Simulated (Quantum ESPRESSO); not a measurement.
# BeSe: optical spectrum from first principles, part 2 of 3

Aim: the dielectric function of BeSe, and the optical constants that follow from it. The cell comes from an older database entry, whose edges can differ from later determinations, mostly by under a per cent.

Quantum ESPRESSO 7.5; DFT, PBE, plane waves with norm-conserving potentials (PseudoDojo), scalar-relativistic, independent-particle optical response without local fields and without the non-local commutator.

So far. Step 2 (Ground state): There is a gap, 2.54 eV on this mesh (points off the mesh can give less), so no carriers' term is needed.

The database entry behind the starting cell differs from later determinations by our own check (about 1.3 % short), so it need not match the best structure at ambient conditions.

### Step 3. Ground state with the final occupations

Level of this step: DFT, PBE, plane waves with norm-conserving potentials (PseudoDojo), scalar-relativistic, ground state (Quantum ESPRESSO).

With the gap or the metal settled, the ground state is repeated with the fitting occupations, and the later steps take its density.

Input file scf.in:

```
&control
  calculation = 'scf'
  prefix = 'x'
  outdir = './tmp'
  pseudo_dir = './'
  verbosity = 'high'
/
&system
  ibrav = 0
  nat = 2
  ntyp = 2
  ecutwfc = 90
  occupations = 'fixed'
/
&electrons
  conv_thr = 1e-09
  electron_maxstep = 100
/
ATOMIC_SPECIES
  Se 1.0 Se.upf
  Be 1.0 Be.upf
CELL_PARAMETERS angstrom
  0.000000000000 2.535000000000 2.535000000000
  2.535000000000 0.000000000000 2.535000000000
  2.535000000000 2.535000000000 0.000000000000
ATOMIC_POSITIONS crystal
  Se 0.750000000000 0.750000000000 0.750000000000
  Be 0.000000000000 0.000000000000 0.000000000000
K_POINTS automatic
  8 8 8 0 0 0
```

Run with:

```
$ mpirun -n 4 pw.x -nk 4 -in scf.in
```

The log of the run:

```text
[banner, memory and clock lines left out]

     using ibrav=0 with symmetry is DISCOURAGED, use correct ibrav instead

     G-vector sticks info

     bravais-lattice index     =            0
     lattice parameter (alat)  =       6.7747  a.u.
     unit-cell volume          =     219.8672 (a.u.)^3
     number of atoms/cell      =            2
     number of atomic types    =            2
     number of electrons       =        20.00
     number of Kohn-Sham states=           10
     kinetic-energy cutoff     =      90.0000  Ry
     charge density cutoff     =     360.0000  Ry
     scf convergence threshold =      1.0E-09
     mixing beta               =       0.7000
     number of iterations used =            8  plain     mixing
     Exchange-correlation= PBE
                           (   1   4   3   4   0   0   0)

     celldm(1)=   6.774727  celldm(2)=   0.000000  celldm(3)=   0.000000
     celldm(4)=   0.000000  celldm(5)=   0.000000  celldm(6)=   0.000000

     crystal axes: (cart. coord. in units of alat)
               a(1) = (   0.000000   0.707107   0.707107 )
               a(2) = (   0.707107   0.000000   0.707107 )
               a(3) = (   0.707107   0.707107   0.000000 )

     reciprocal axes: (cart. coord. in units 2 pi/alat)
               b(1) = ( -0.707107  0.707107  0.707107 )
               b(2) = (  0.707107 -0.707107  0.707107 )
               b(3) = (  0.707107  0.707107 -0.707107 )

     ./Se.upf
     Pseudo is Norm-conserving + core correction, Zval = 16.0
     Generated using ONCVPSP code by D. R. Hamann
     Using radial grid of 1214 points,  6 beta functions with:
                l(1) =   0
                l(2) =   0
                l(3) =   1
                l(4) =   1
                l(5) =   2
                l(6) =   2

     ./Be.upf
     Pseudo is Norm-conserving, Zval =  4.0
     Generated using ONCVPSP code by D. R. Hamann
     Using radial grid of 1358 points,  4 beta functions with:
                l(1) =   0
                l(2) =   0
                l(3) =   1
                l(4) =   1

     atomic species   valence    mass     pseudopotential
     Se               16.00     1.00000     Se( 1.00)
     Be                4.00     1.00000     Be( 1.00)

     24 Sym. Ops. (no inversion) found

                                    s                        frac. trans.

     [... symmetry matrices left out ...]
   Cartesian axes

     site n.     atom                  positions (alat units)
         1        Se     tau(   1) = (   1.0606602   1.0606602   1.0606602  )
         2        Be     tau(   2) = (   0.0000000   0.0000000   0.0000000  )

   Crystallographic axes

     site n.     atom                  positions (cryst. coord.)
         1        Se     tau(   1) = (  0.7500000  0.7500000  0.7500000  )
         2        Be     tau(   2) = (  0.0000000  0.0000000  0.0000000  )

     number of k points=    29
                       cart. coord. in units 2pi/alat
        k(    1) = (   0.0000000   0.0000000   0.0000000), wk =   0.0039062
        k(    2) = (   0.0883883   0.0883883  -0.0883883), wk =   0.0312500
        k(    3) = (   0.1767767   0.1767767  -0.1767767), wk =   0.0312500
        k(    4) = (   0.2651650   0.2651650  -0.2651650), wk =   0.0312500
        k(    5) = (  -0.3535534  -0.3535534   0.3535534), wk =   0.0156250
        k(    6) = (   0.1767767   0.0000000   0.0000000), wk =   0.0234375
        k(    7) = (   0.2651650   0.0883883  -0.0883883), wk =   0.0937500
        k(    8) = (   0.3535534   0.1767767  -0.1767767), wk =   0.0937500
        k(    9) = (  -0.2651650  -0.4419417   0.4419417), wk =   0.0937500
        k(   10) = (  -0.1767767  -0.3535534   0.3535534), wk =   0.0937500
        k(   11) = (  -0.0883883  -0.2651650   0.2651650), wk =   0.0937500
        k(   12) = (   0.0000000  -0.1767767   0.1767767), wk =   0.0468750
        k(   13) = (   0.3535534   0.0000000   0.0000000), wk =   0.0234375
        k(   14) = (   0.4419417   0.0883883  -0.0883883), wk =   0.0937500
        k(   15) = (  -0.1767767  -0.5303301   0.5303301), wk =   0.0937500
        k(   16) = (  -0.0883883  -0.4419417   0.4419417), wk =   0.0937500
[...]
cryst. coord.
[...]
k(   22) = (   0.1250000   0.2500000   0.3750000), wk =   0.0937500
        k(   23) = (   0.1250000   0.2500000  -0.5000000), wk =   0.1875000
        k(   24) = (   0.1250000   0.2500000  -0.3750000), wk =   0.0937500
        k(   25) = (   0.1250000   0.3750000  -0.5000000), wk =   0.0937500
        k(   26) = (   0.1250000   0.3750000  -0.3750000), wk =   0.1875000
        k(   27) = (   0.1250000   0.3750000  -0.2500000), wk =   0.0937500
        k(   28) = (   0.1250000  -0.5000000  -0.3750000), wk =   0.0468750
        k(   29) = (   0.2500000  -0.5000000  -0.2500000), wk =   0.0234375

     Dense  grid:    25509 G-vectors     FFT dimensions: (  45,  45,  45)

     Initial potential from superposition of free atoms

     starting charge      19.9998, renormalised to      20.0000
     Starting wfcs are   11 randomized atomic wfcs

     Self-consistent Calculation

     iteration #  1     ecut=    90.00 Ry     beta= 0.70
     Davidson diagonalization with overlap

            54 MiB given to the printing process from OS
            23 MiB allocation reported by mallinfo(arena+hblkhd)
------------------
     ethr =  1.00E-02,  avg # of iterations =  2.3

     Threshold (ethr) on eigenvalues was too large:
     Diagonalizing with lowered threshold

     Davidson diagonalization with overlap

            56 MiB given to the printing process from OS
            26 MiB allocation reported by mallinfo(arena+hblkhd)
------------------
     ethr =  1.54E-04,  avg # of iterations =  4.2

     total energy              =    -270.49527426 Ry
     estimated scf accuracy    <       0.03542101 Ry

     iteration #  2     ecut=    90.00 Ry     beta= 0.70
     Davidson diagonalization with overlap

            66 MiB given to the printing process from OS
            30 MiB allocation reported by mallinfo(arena+hblkhd)
------------------
     ethr =  1.77E-04,  avg # of iterations =  2.0

     total energy              =    -270.49699203 Ry
     estimated scf accuracy    <       0.00131902 Ry

     iteration #  3     ecut=    90.00 Ry     beta= 0.70
     Davidson diagonalization with overlap

            67 MiB given to the printing process from OS
            31 MiB allocation reported by mallinfo(arena+hblkhd)
------------------
     ethr =  6.60E-06,  avg # of iterations =  2.4

     total energy              =    -270.49719149 Ry
     estimated scf accuracy    <       0.00006208 Ry

     iteration #  4     ecut=    90.00 Ry     beta= 0.70
     Davidson diagonalization with overlap

            68 MiB given to the printing process from OS
            32 MiB allocation reported by mallinfo(arena+hblkhd)
------------------
     ethr =  3.10E-07,  avg # of iterations =  2.7

     total energy              =    -270.49720648 Ry
     estimated scf accuracy    <       0.00000565 Ry

     iteration #  5     ecut=    90.00 Ry     beta= 0.70
     Davidson diagonalization with overlap

            68 MiB given to the printing process from OS
            32 MiB allocation reported by mallinfo(arena+hblkhd)
------------------
     ethr =  2.82E-08,  avg # of iterations =  3.1

     total energy              =    -270.49720728 Ry
     estimated scf accuracy    <       0.00000098 Ry

     iteration #  6     ecut=    90.00 Ry     beta= 0.70
     Davidson diagonalization with overlap

            69 MiB given to the printing process from OS
            33 MiB allocation reported by mallinfo(arena+hblkhd)
------------------
     ethr =  4.91E-09,  avg # of iterations =  3.2

     total energy              =    -270.49720752 Ry
     estimated scf accuracy    <       0.00000050 Ry

     iteration #  7     ecut=    90.00 Ry     beta= 0.70
     Davidson diagonalization with overlap

            70 MiB given to the printing process from OS
            34 MiB allocation reported by mallinfo(arena+hblkhd)
------------------
     ethr =  2.48E-09,  avg # of iterations =  2.0

     total energy              =    -270.49720756 Ry
     estimated scf accuracy    <       0.00000002 Ry

     iteration #  8     ecut=    90.00 Ry     beta= 0.70
     Davidson diagonalization with overlap

            71 MiB given to the printing process from OS
            35 MiB allocation reported by mallinfo(arena+hblkhd)
------------------
     ethr =  1.09E-10,  avg # of iterations =  3.9

     total energy              =    -270.49720757 Ry
     estimated scf accuracy    <          4.7E-09 Ry

     iteration #  9     ecut=    90.00 Ry     beta= 0.70
     Davidson diagonalization with overlap

            72 MiB given to the printing process from OS
            36 MiB allocation reported by mallinfo(arena+hblkhd)
------------------
     ethr =  2.37E-11,  avg # of iterations =  2.0

     End of self-consistent calculation

          k = 0.0000 0.0000 0.0000 (  3143 PWs)   bands (ev):

   -91.4328 -38.7122 -38.7122 -38.7122 -38.7044 -38.7044  -5.9558   8.1331
     8.1331   8.1331

     occupation numbers
     1.0000   1.0000   1.0000   1.0000   1.0000   1.0000   1.0000   1.0000
     1.0000   1.0000

          k = 0.0884 0.0884-0.0884 (  3170 PWs)   bands (ev):

   -91.4328 -38.7120 -38.7120 -38.7120 -38.7044 -38.7044  -5.7925   6.7689
     7.9069   7.9069

     occupation numbers
     1.0000   1.0000   1.0000   1.0000   1.0000   1.0000   1.0000   1.0000
     1.0000   1.0000

          k = 0.1768 0.1768-0.1768 (  3176 PWs)   bands (ev):

   -91.4328 -38.7118 -38.7116 -38.7116 -38.7044 -38.7044  -5.3456   4.5830
     7.4670   7.4670

     occupation numbers
     1.0000   1.0000   1.0000   1.0000   1.0000   1.0000   1.0000   1.0000
     1.0000   1.0000

          k = 0.2652 0.2652-0.2652 (  3163 PWs)   bands (ev):

   -91.4327 -38.7115 -38.7113 -38.7113 -38.7043 -38.7043  -4.7875   2.8419
     7.1191   7.1191

     occupation numbers
     1.0000   1.0000   1.0000   1.0000   1.0000   1.0000   1.0000   1.0000
     1.0000   1.0000

          k =-0.3536-0.3536 0.3536 (  3178 PWs)   bands (ev):

   -91.4327 -38.7114 -38.7112 -38.7112 -38.7042 -38.7042  -4.5031   2.1484
     6.9931   6.9931

     occupation numbers
     1.0000   1.0000   1.0000   1.0000   1.0000   1.0000   1.0000   1.0000
     1.0000   1.0000

     [... further k points left out ...]

     highest occupied level (ev):     8.1331

!    total energy              =    -270.49720757 Ry
     estimated scf accuracy    <          1.5E-11 Ry

     The total energy is the sum of the following terms:
     one-electron contribution =    -152.58948791 Ry
     hartree contribution      =      76.34269002 Ry
     xc contribution           =     -53.37338613 Ry
     ewald contribution        =    -140.87702356 Ry

     convergence has been achieved in   9 iterations

     XML data file, charge density, pseudopotentials, collected wavefunctions

                                        0.00s GPU  (     329 calls)
```

It took 6.5 s on 4 MPI ranks of Arm Neoverse V1, shared host; peak memory 0.07 GiB; 26 s of CPU time.

### Step 4. Bands on the whole mesh, 12×12×12

At the fixed density, many empty bands are solved on the mesh of the response, since the spectrum sums over them.

This step: DFT, PBE, plane waves with norm-conserving potentials (PseudoDojo), scalar-relativistic, bands at fixed density (Quantum ESPRESSO 7.5).

nscf.in, as its differences from scf.in of step 3:

```diff
@@ -1,3 +1,3 @@
 &control
-  calculation = 'scf'
+  calculation = 'nscf'
   prefix = 'x'
@@ -5,3 +5,2 @@
   pseudo_dir = './'
-  verbosity = 'high'
 /
@@ -13,2 +12,5 @@
   occupations = 'fixed'
+  nbnd = 25
+  nosym = .true.
+  noinv = .true.
 /
@@ -17,2 +19,3 @@
   electron_maxstep = 100
+  diago_full_acc = .true.
 /
@@ -29,2 +32,2 @@
 K_POINTS automatic
-  8 8 8 0 0 0
+  12 12 12 0 0 0
```

Run with:

```
$ mpirun -n 4 pw.x -nk 4 -in nscf.in
```

The log of the run:

```text
[banner, memory and clock lines left out]

     Atomic positions and unit cell read from directory:

     G-vector sticks info

     bravais-lattice index     =            0
     lattice parameter (alat)  =       6.7747  a.u.
     unit-cell volume          =     219.8672 (a.u.)^3
     number of atoms/cell      =            2
     number of atomic types    =            2
     number of electrons       =        20.00
     number of Kohn-Sham states=           25
     kinetic-energy cutoff     =      90.0000  Ry
     charge density cutoff     =     360.0000  Ry
     Exchange-correlation= PBE
                           (   1   4   3   4   0   0   0)

     celldm(1)=   6.774727  celldm(2)=   0.000000  celldm(3)=   0.000000
     celldm(4)=   0.000000  celldm(5)=   0.000000  celldm(6)=   0.000000

     crystal axes: (cart. coord. in units of alat)
               a(1) = (   0.000000   0.707107   0.707107 )
               a(2) = (   0.707107   0.000000   0.707107 )
               a(3) = (   0.707107   0.707107   0.000000 )

     reciprocal axes: (cart. coord. in units 2 pi/alat)
               b(1) = ( -0.707107  0.707107  0.707107 )
               b(2) = (  0.707107 -0.707107  0.707107 )
               b(3) = (  0.707107  0.707107 -0.707107 )

     ./Se.upf
     Pseudo is Norm-conserving + core correction, Zval = 16.0
     Generated using ONCVPSP code by D. R. Hamann
     Using radial grid of 1214 points,  6 beta functions with:
                l(1) =   0
                l(2) =   0
                l(3) =   1
                l(4) =   1
                l(5) =   2
                l(6) =   2

     ./Be.upf
     Pseudo is Norm-conserving, Zval =  4.0
     Generated using ONCVPSP code by D. R. Hamann
     Using radial grid of 1358 points,  4 beta functions with:
                l(1) =   0
                l(2) =   0
                l(3) =   1
                l(4) =   1

     atomic species   valence    mass     pseudopotential
     Se               16.00     1.00000     Se( 1.00)
     Be                4.00     1.00000     Be( 1.00)

     No symmetry found

   Cartesian axes

     site n.     atom                  positions (alat units)
         1        Se     tau(   1) = (   1.0606602   1.0606602   1.0606602  )
         2        Be     tau(   2) = (   0.0000000   0.0000000   0.0000000  )

     number of k points=  1728

     Number of k-points >= 100: set verbosity='high' to print them.

     Dense  grid:    25509 G-vectors     FFT dimensions: (  45,  45,  45)

     The potential is recalculated from file :

     Starting wfcs are   11 randomized atomic wfcs +   14 random wfcs

     Band Structure Calculation
     Davidson diagonalization with overlap

     ethr =  5.00E-12,  avg # of iterations = 38.5

     End of band structure calculation

     Number of k-points >= 100: set verbosity='high' to print the bands.

     highest occupied, lowest unoccupied level (ev):     8.1331   10.6695

     XML data file, pseudopotentials, collected wavefunctions

                                        0.00s GPU  (   17476 calls)

[... left out ...]
ulation
     Davidson diagonalization with overlap

     ethr =  5.00E-12,  avg # of iterations = 38.5

     End of band structure calculation

     Number of k-points >= 100: set verbosity='high' to print the bands.

     highest occupied, lowest unoccupied level (ev):     8.1331   10.6695

     XML data file, pseudopotentials, collected wavefunctions

                                        0.00s GPU  (   17476 calls)
```

Run time: 9 min. Hardware: 4 MPI ranks; peak memory 0.06 GiB.

(Continued in part 3 of 3.)

[Machine, clock, banner and «Message from routine» lines are left out of the logs.]

[Logs are printed without paths, hosts, clocks, repeated set-up lines and the standing remarks that a program may print on its own settings, such as how far it seeks lower states.]

[Hosts, paths, dates, database ids (printed as entryN), source tags and the programs' standing remarks are cut or masked in the printed files.]
